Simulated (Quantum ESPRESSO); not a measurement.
# BP under biaxial strain, [111] free

How do the gap, the valleys and the masses of BP change in a film strained to its substrate, grown along [111]? The cell was relaxed beforehand at this level; its volume lies 0.6 % over that of the starting entry.

Method: DFT PBE, scalar-relativistic, plane waves, PseudoDojo norm-conserving pseudopotentials, table sr-pbe-0.4.1-standard, in Quantum ESPRESSO 7.5.

### Step 1. Starting point

It takes space group F-43m (No. 216, cubic). Conventional cell: a = 4.547 Å, b = 4.547 Å, c = 4.547 Å, α = 90.00°, β = 90.00°, γ = 90.00°. Nearest to B lie 4 P at 1.97 Å. Nearest to P lie 4 B at 1.97 Å. Farther neighbours are not listed.

Structure file:

```cif
data_structure
_symmetry_space_group_name_H-M 'P 1'
_symmetry_Int_Tables_number 1
_cell_length_a 3.2154
_cell_length_b 3.2154
_cell_length_c 3.2154
_cell_angle_alpha 60.000
_cell_angle_beta 60.000
_cell_angle_gamma 60.000
_cell_volume 23.51
loop_
_atom_site_label
_atom_site_type_symbol
_atom_site_fract_x
_atom_site_fract_y
_atom_site_fract_z
_atom_site_occupancy
B1 B 0.00000 0.00000 0.00000 1
P2 P 0.75000 0.75000 0.75000 1
```

### Step 2. Ground state

The ground state of the cell from which the strained cells are made.

Contents of scf.in:

```
 &control
    calculation='scf',
    prefix='x',
    outdir='./tmp',
    pseudo_dir='./pseudo',
    tprnfor=.true.,
    tstress=.true.,
 /
 &system
    ibrav=0,
    nat=2,
    ntyp=2,
    ecutwfc=76.0,
    occupations='fixed',
    nbnd=6,
 /
 &electrons
    conv_thr=1.0d-12,
    mixing_beta=0.7,
    electron_maxstep=100,
 /
ATOMIC_SPECIES
 B      10.8100  B.upf
 P      30.9738  P.upf
CELL_PARAMETERS angstrom
     0.000000000    2.273631066    2.273631066
     2.273631066    0.000000000    2.273631066
     2.273631066    2.273631066    0.000000000
ATOMIC_POSITIONS crystal
 B      0.000000000   0.000000000   0.000000000
 P      0.750000000   0.750000000   0.750000000
K_POINTS automatic
 8 8 8 0 0 0
```

The run is started by

```sh
$ OMP_NUM_THREADS=1 mpirun -n 4 pw.x -nk 4 -in scf.in > scf.out
```

What it wrote:

```text
Program PWSCF v.7.5

     This program is part of the open-source Quantum ESPRESSO suite
     for quantum simulation of materials; please cite
         "P. Giannozzi et al., J. Phys.:Condens. Matter 21 395502 (2009);
         "P. Giannozzi et al., J. Phys.:Condens. Matter 29 465901 (2017);
         "P. Giannozzi et al., J. Chem. Phys. 152 154105 (2020);
     in publications or presentations arising from this work. More details at

     Message from routine setup:
[...]
Total force =     0.000000     Total SCF correction =     0.000000

     Computing stress (Cartesian axis) and pressure

          total   stress  (Ry/bohr**3)                   (kbar)     P=        0.02
[...]
-0.00000000   0.00000012  -0.00000000           -0.00        0.02       -0.00
  -0.00000000  -0.00000000   0.00000012           -0.00       -0.00        0.02

     Writing all to output data dir ./tmp/x.save/ :
     XML data file, charge density, pseudopotentials, collected wavefunctions

   JOB DONE.
[key lines of the parts left out:]
!    total energy              =     -19.79363446 Ry
convergence has been achieved in  11 iterations
```

Elapsed: 3.4 s, on 4 MPI ranks of Arm Neoverse V1, shared host; peak memory 0.08 GiB.

This step gave:

```
free energy                  : -269.3061 eV
energy per atom              : -134.6531 eV
volume per atom              : 11.75 Å³
pressure                     : 0.002 GPa
gap on the ground-state mesh : 1.288 eV
```

At this level the gap is 1.29 eV on the k-mesh of the self-consistent run, which can miss the band edges.

### Step 3. Cell, strain +0 %

The unstrained member of the series.

Edit scf.in of step 2 so:

```diff
@@ -13,7 +13,8 @@
     ecutwfc=76.0,
-    occupations='fixed',
-    nbnd=6,
+    occupations='smearing',
+    smearing='gaussian',
+    degauss=0.001,
  /
  &electrons
-    conv_thr=1.0d-12,
+    conv_thr=1.0d-10,
     mixing_beta=0.7,
```

What it wrote:

```text
[banner, memory and clock lines left out]
Program PWSCF v.7.5

     Message from routine setup:
     using ibrav=0 with symmetry is DISCOURAGED, use correct ibrav instead

     G-vector sticks info

     bravais-lattice index     =            0
     lattice parameter (alat)  =       6.0762  a.u.
     unit-cell volume          =     158.6305 (a.u.)^3
     number of atoms/cell      =            2
     number of atomic types    =            2
[...]
Total force =     0.000000     Total SCF correction =     0.000000

     Computing stress (Cartesian axis) and pressure

          total   stress  (Ry/bohr**3)                   (kbar)     P=        0.02
   0.00000011  -0.00000000  -0.00000000            0.02       -0.00       -0.00
  -0.00000000   0.00000011   0.00000000           -0.00        0.02        0.00
  -0.00000000   0.00000000   0.00000011           -0.00        0.00        0.02

     XML data file, charge density, pseudopotentials, collected wavefunctions
[key lines of the parts left out:]
!    total energy              =     -19.79363446 Ry
the Fermi energy is    10.0565 ev
convergence has been achieved in   8 iterations
```

The job ended after 3.1 s (4 MPI ranks; peak memory 0.08 GiB; 12 s of CPU time).

The pressure is 0.00 GPa.

The run ends at a pressure of 0.00 GPa.

### Step 4. Band edges, strain +0 %

The curvature is taken from levels at small steps around each extremum, in 13 directions and at two step lengths.

Contents of bands.in:

```
 &control
  verbosity = 'high'
    calculation='bands',
    prefix='x',
    outdir='./tmp',
    pseudo_dir='./pseudo',
 /
 &system
  nbnd = 12
    ibrav=0,
    nat=2,
    ntyp=2,
    ecutwfc=76.0,
    occupations='smearing',
    smearing='gaussian',
    degauss=0.001,
 /
 &electrons
  diago_full_acc = .true.
  diago_thr_init = 1.0d-9
    conv_thr=1.0d-10,
    mixing_beta=0.7,
    electron_maxstep=100,
 /
ATOMIC_SPECIES
 B      10.8100  B.upf
 P      30.9738  P.upf
CELL_PARAMETERS angstrom
     0.000000000    2.273631066    2.273631066
     2.273631066    0.000000000    2.273631066
     2.273631066    2.273631066    0.000000000
ATOMIC_POSITIONS crystal
 B      0.000000000   0.000000000   0.000000000
 P      0.750000000   0.750000000   0.750000000
K_POINTS crystal
 106
   0.000000000  0.412601219  0.412601219 1
   0.000000000  0.427075603  0.427075603 1
   0.014474385  0.412601219  0.427075603 1
   0.014474385  0.427075603  0.412601219 1
   0.010234936  0.422836154  0.433071090 1
  -0.010234936  0.422836154  0.412601219 1
   0.010234936  0.433071090  0.422836154 1
  -0.010234936  0.412601219  0.422836154 1
      [... 98 more points cut here ...]
```

The run is started by

```sh
$ OMP_NUM_THREADS=1 mpirun -n 4 pw.x -nk 4 -in bands.in > bands.out
```

What it wrote:

```text
[banner, memory and clock lines left out]
Program PWSCF v.7.5

     Atomic positions and unit cell read from directory:
     ./tmp/x.save/

     Message from routine setup:
     using ibrav=0 with symmetry is DISCOURAGED, use correct ibrav instead

     G-vector sticks info

     bravais-lattice index     =            0
     lattice parameter (alat)  =       6.0762  a.u.
     unit-cell volume          =     158.6305 (a.u.)^3
     number of atoms/cell      =            2
     number of atomic types    =            2
     number of electrons       =         8.00
[...]
23.9466  25.1302  27.3710  27.6444

          k = 0.5835 0.0205 0.0000 (  1755 PWs)   bands (ev):

    -2.4232   1.8163   5.2219   5.2298  10.4405  11.4248  20.2518  20.2947
    23.7915  24.9468  27.1690  27.9138

          k = 0.5835 0.0000 0.0205 (  1755 PWs)   bands (ev):

    -2.4232   1.8163   5.2219   5.2298  10.4405  11.4248  20.2518  20.2947
    23.7915  24.9468  27.1690  27.9138

     [... levels at further points cut ...]
          k = 0.0089-0.0089-0.0089 (  1807 PWs)   bands (ev):

    -6.2435   9.1319   9.1526   9.1526  12.5631  12.5631  12.5678  16.4323
    20.6498  21.1725  21.1725  24.8140

     XML data file, pseudopotentials, collected wavefunctions
```

Elapsed: 11 s, on 4 MPI ranks; peak memory 0.08 GiB.

Principal masses from central differences at 0.008 and 0.03 1/Å; none where several bands meet, where no mass tensor could be fitted or where the gap at the point is too small for a parabola; 0.04 and 0.08 1/Å away from Γ, extrapolated to zero step, since the plane-wave count jumps with k. Band extrema:

```tsv
band	point	k1	k2	k3	valleys in the zone	degeneracy	E - E_VBM (eV)	direct gap there (eV)	m1 (m_e)	m2 (m_e)	m3 (m_e)	DOS mass of one valley (m_e)	conductivity mass (m_e)	non-parabolicity (1/eV)
conduction	Γ-X	0	0.4126	0.4126	6	1	1.256	5.175	0.227	0.227	1.27	0.403	0.312	-
valence	Γ	0	0	0	1	3	0	3.398	-	-	-	-	-	-
```

The gap is 1.256 eV. Spin–orbit coupling, left out, would remix the top valence bands.

### Step 5. Cell, strain -0.5 %

The strain in the plane is imposed. The free axis is adjusted in a few runs until its stress vanishes, with the ions relaxed where symmetry leaves them free; the last run is shown.

Contents of relax.in:

```
 &control
    calculation='relax',
    prefix='x',
    outdir='./tmp',
    pseudo_dir='./pseudo',
    tprnfor=.true.,
    tstress=.true.,
    forc_conv_thr=1.5d-04,
    etot_conv_thr=1.0d-06,
    nstep=40,
 /
 &system
    ibrav=0,
    nat=2,
    ntyp=2,
    ecutwfc=76.0,
    occupations='smearing',
    smearing='gaussian',
    degauss=0.001,
 /
 &electrons
    conv_thr=1.0d-10,
    mixing_beta=0.7,
    electron_maxstep=100,
 /
 &ions
 /
ATOMIC_SPECIES
 B      10.8100  B.upf
 P      30.9738  P.upf
CELL_PARAMETERS angstrom
     0.009015345    2.271278256    2.271278256
     2.271278256    0.009015345    2.271278256
     2.271278256    2.271278256    0.009015345
ATOMIC_POSITIONS crystal
 B      0.000000000   0.000000000   0.000000000
 P      0.750000000   0.750000000   0.750000000
K_POINTS automatic
 8 8 8 0 0 0
```

The run is started by

```sh
$ OMP_NUM_THREADS=1 mpirun -n 4 pw.x -nk 4 -in relax.in > relax.out
```

What it wrote:

```text
[banner, memory and clock lines left out]
Program PWSCF v.7.5

     Message from routine setup:
     using ibrav=0 with symmetry is DISCOURAGED, use correct ibrav instead

     G-vector sticks info

     bravais-lattice index     =            0
     lattice parameter (alat)  =       6.0700  a.u.
     unit-cell volume          =     157.1970 (a.u.)^3
     number of atoms/cell      =            2
     number of atomic types    =            2
[...]
bfgs converged in   3 scf cycles and   2 bfgs steps
     (criteria: energy <  1.0E-06 Ry, force <  1.5E-04 Ry/Bohr)

     End of BFGS Geometry Optimization

     Final energy             =     -19.7935119907 Ry

     File ./tmp/x.bfgs deleted, as requested
Begin final coordinates

ATOMIC_POSITIONS (crystal)
B               -0.0001668578       -0.0001668578       -0.0001668578
P                0.7501668578        0.7501668578        0.7501668578
End final coordinates

     XML data file, charge density, pseudopotentials, collected wavefunctions
[key lines of the parts left out:]
!    total energy              =     -19.79351199 Ry
the Fermi energy is    10.2042 ev
convergence has been achieved in   4 iterations
```

It took 10 s on 4 MPI ranks; peak memory 0.16 GiB.

No atom moved by 0.005 Å in the relaxation.

With a free strain of +0.10 %, built into this cell, the stress on the free axis is gone.

### Step 6. Band edges, strain -0.5 %

Contents of bands.in:

```
 &control
  verbosity = 'high'
    calculation='bands',
    prefix='x',
    outdir='./tmp',
    pseudo_dir='./pseudo',
 /
 &system
  nbnd = 12
    ibrav=0,
    nat=2,
    ntyp=2,
    ecutwfc=76.0,
    occupations='smearing',
    smearing='gaussian',
    degauss=0.001,
 /
 &electrons
  diago_full_acc = .true.
  diago_thr_init = 1.0d-9
    conv_thr=1.0d-10,
    mixing_beta=0.7,
    electron_maxstep=100,
 /
 ATOMIC_SPECIES
 B      10.8100  B.upf
 P      30.9738  P.upf
CELL_PARAMETERS angstrom
     0.009015345    2.271278256    2.271278256
     2.271278256    0.009015345    2.271278256
     2.271278256    2.271278256    0.009015345
ATOMIC_POSITIONS crystal
 B     -0.000166858  -0.000166858  -0.000166858
 P      0.750166858   0.750166858   0.750166858
K_POINTS crystal
 159
  -0.000371708  0.414715451  0.414715451 1
  -0.000314315  0.429174857  0.429174857 1
   0.014087698  0.414772844  0.429174857 1
   0.014087698  0.429174857  0.414772844 1
   0.009893219  0.424980378  0.435164139 1
  -0.010555469  0.424899212  0.414715451 1
   0.009893219  0.435164139  0.424980378 1
  -0.010555469  0.414715451  0.424899212 1
      [... 151 more points cut here ...]
```

The run is started by

```sh
$ OMP_NUM_THREADS=1 mpirun -n 4 pw.x -nk 4 -in bands.in > bands.out
```

What it wrote:

```text
[banner, memory and clock lines left out]
Program PWSCF v.7.5

     Atomic positions and unit cell read from directory:
     ./tmp/x.save/

     Message from routine setup:
     using ibrav=0 with symmetry is DISCOURAGED, use correct ibrav instead

     G-vector sticks info

     bravais-lattice index     =            0
     lattice parameter (alat)  =       6.0700  a.u.
     unit-cell volume          =     157.1970 (a.u.)^3
     number of atoms/cell      =            2
     number of atomic types    =            2
     number of electrons       =         8.00
[...]
24.2042  25.3320  27.6312  27.8266

          k = 0.5879 0.0190-0.0014 (  1745 PWs)   bands (ev):

    -2.3117   1.8630   5.2747   5.3411  10.5496  11.5158  20.4978  20.5348
    24.0475  25.1442  27.4152  28.0895

          k = 0.5879-0.0014 0.0190 (  1745 PWs)   bands (ev):

    -2.3117   1.8630   5.2747   5.3411  10.5496  11.5158  20.4978  20.5348
    24.0475  25.1442  27.4152  28.0895

     [... levels at further points cut ...]
          k = 0.0691 0.0218-0.0234 (  1792 PWs)   bands (ev):

    -6.1345   8.8315   9.0099   9.1745  12.6351  12.9857  13.0437  16.8795
    20.7649  21.0604  21.2994  24.9762

     XML data file, pseudopotentials, collected wavefunctions
```

Run time: 16 s. Hardware: 4 MPI ranks; peak memory 0.16 GiB.

Principal masses from central differences at 0.008 and 0.03 1/Å; none where several bands meet, where no mass tensor could be fitted or where the gap at the point is too small for a parabola; 0.04 and 0.08 1/Å away from Γ, extrapolated to zero step, since the plane-wave count jumps with k; further search points (duplicates, points on the flank of a listed extremum, points without a mass tensor) are left out. Band extrema:

```tsv
band	point	k1	k2	k3	valleys in the zone	degeneracy	E - E_VBM (eV)	direct gap there (eV)	m1 (m_e)	m2 (m_e)	m3 (m_e)	DOS mass of one valley (m_e)	conductivity mass (m_e)	non-parabolicity (1/eV)
conduction	Γ-X	-4.00e-4	0.4147	0.4147	6	1	1.224	5.168	0.213	0.242	1.3	0.406	0.313	-
valence	Γ	0	0	0	1	2	0	3.327	-	-	-	-	-	-
```

The gap is 1.224 eV, -31 meV against the first member of the series.

### Step 7. Cell, strain +0.5 %

Edit relax.in of step 5 so:

```diff
@@ -31,5 +31,5 @@
 CELL_PARAMETERS angstrom
-     0.009015345    2.271278256    2.271278256
-     2.271278256    0.009015345    2.271278256
-     2.271278256    2.271278256    0.009015345
+    -0.009015345    2.275983876    2.275983876
+     2.275983876   -0.009015345    2.275983876
+     2.275983876    2.275983876   -0.009015345
 ATOMIC_POSITIONS crystal
```

The run is started by

```sh
$ OMP_NUM_THREADS=1 mpirun -n 4 pw.x -nk 4 -in relax.in > relax.out
```

What it wrote:

```text
[banner, memory and clock lines left out]
Program PWSCF v.7.5

     Message from routine setup:
     using ibrav=0 with symmetry is DISCOURAGED, use correct ibrav instead

     G-vector sticks info

     bravais-lattice index     =            0
     lattice parameter (alat)  =       6.0825  a.u.
     unit-cell volume          =     160.0689 (a.u.)^3
     number of atoms/cell      =            2
     number of atomic types    =            2
[...]
bfgs converged in   3 scf cycles and   2 bfgs steps
     (criteria: energy <  1.0E-06 Ry, force <  1.5E-04 Ry/Bohr)

     End of BFGS Geometry Optimization

     Final energy             =     -19.7935200861 Ry

     File ./tmp/x.bfgs deleted, as requested
Begin final coordinates

ATOMIC_POSITIONS (crystal)
B                0.0001591439        0.0001591439        0.0001591439
P                0.7498408561        0.7498408561        0.7498408561
End final coordinates

     XML data file, charge density, pseudopotentials, collected wavefunctions
[key lines of the parts left out:]
!    total energy              =     -19.79352009 Ry
the Fermi energy is     9.9268 ev
convergence has been achieved in   4 iterations
```

Run time: 9.8 s. Hardware: 4 MPI ranks; peak memory 0.16 GiB.

No atom moved by 0.005 Å in the relaxation.

With a free strain of -0.10 %, built into this cell, the stress on the free axis is gone.

### Step 8. Band edges, strain +0.5 %

Contents of bands.in:

```
 &control
  verbosity = 'high'
    calculation='bands',
    prefix='x',
    outdir='./tmp',
    pseudo_dir='./pseudo',
 /
 &system
  nbnd = 12
    ibrav=0,
    nat=2,
    ntyp=2,
    ecutwfc=76.0,
    occupations='smearing',
    smearing='gaussian',
    degauss=0.001,
 /
 &electrons
  diago_full_acc = .true.
  diago_thr_init = 1.0d-9
    conv_thr=1.0d-10,
    mixing_beta=0.7,
    electron_maxstep=100,
 /
 ATOMIC_SPECIES
 B      10.8100  B.upf
 P      30.9738  P.upf
CELL_PARAMETERS angstrom
    -0.009015345    2.275983876    2.275983876
     2.275983876   -0.009015345    2.275983876
     2.275983876    2.275983876   -0.009015345
ATOMIC_POSITIONS crystal
 B      0.000159144   0.000159144   0.000159144
 P      0.749840856   0.749840856   0.749840856
K_POINTS crystal
 106
   0.000333160  0.413147287  0.413147287 1
   0.000275767  0.427636651  0.427636651 1
   0.014822523  0.413089894  0.427636651 1
   0.014822523  0.427636651  0.413089894 1
   0.010538104  0.423352231  0.433638341 1
  -0.009952950  0.423433398  0.413147287 1
   0.010538104  0.433638341  0.423352231 1
  -0.009952950  0.413147287  0.423433398 1
      [... 98 more points cut here ...]
```

The run is started by

```sh
$ OMP_NUM_THREADS=1 mpirun -n 4 pw.x -nk 4 -in bands.in > bands.out
```

What it wrote:

```text
[banner, memory and clock lines left out]
Program PWSCF v.7.5

     Atomic positions and unit cell read from directory:
     ./tmp/x.save/

     Message from routine setup:
     using ibrav=0 with symmetry is DISCOURAGED, use correct ibrav instead

     G-vector sticks info

     bravais-lattice index     =            0
     lattice parameter (alat)  =       6.0825  a.u.
     unit-cell volume          =     160.0689 (a.u.)^3
     number of atoms/cell      =            2
     number of atomic types    =            2
     number of electrons       =         8.00
[...]
23.7186  24.9634  27.0839  27.4199

          k = 0.5829 0.0219 0.0014 (  1766 PWs)   bands (ev):

    -2.4905   1.7155   5.1023   5.1676  10.3296  11.3103  20.0461  20.1066
    23.5677  24.7858  26.9222  27.6954

          k = 0.5829 0.0014 0.0219 (  1766 PWs)   bands (ev):

    -2.4905   1.7155   5.1023   5.1676  10.3296  11.3103  20.0461  20.1066
    23.5677  24.7858  26.9222  27.6954

     [... levels at further points cut ...]
          k = 0.0089-0.0089-0.0089 (  1809 PWs)   bands (ev):

    -6.2853   8.9961   9.0154   9.0604  12.3961  12.4005  12.4916  16.1770
    20.4686  21.0260  21.0265  24.6373

     XML data file, pseudopotentials, collected wavefunctions
```

Run time: 12 s. Hardware: 4 MPI ranks; peak memory 0.16 GiB; 47 s of CPU time.

Principal masses from central differences at 0.008 and 0.03 1/Å; none where several bands meet, where no mass tensor could be fitted or where the gap at the point is too small for a parabola; 0.04 and 0.08 1/Å away from Γ, extrapolated to zero step, since the plane-wave count jumps with k. Band extrema:

```tsv
band	point	k1	k2	k3	valleys in the zone	degeneracy	E - E_VBM (eV)	direct gap there (eV)	m1 (m_e)	m2 (m_e)	m3 (m_e)	DOS mass of one valley (m_e)	conductivity mass (m_e)	non-parabolicity (1/eV)
conduction	Γ-X	3.00e-4	0.4131	0.4131	6	1	1.236	5.124	0.215	0.241	1.27	0.404	0.313	-
valence	Γ	0	0	0	1	1	0	3.321	0.134	0.651	0.651	0.385	0.285	-
```

The gap is 1.236 eV, -20 meV against the first member of the series.

[end of part 1 of 3]

[Launcher and loader lines and one remark on files are left out of these logs.]

[Logs are printed without paths, hosts, clocks, repeated set-up lines and the standing remarks that a program may print on its own settings, such as how far it seeks lower states.]

[Hosts, paths, dates, database ids (printed as entryN), source tags and the programs' standing remarks are cut or masked in the printed files.]
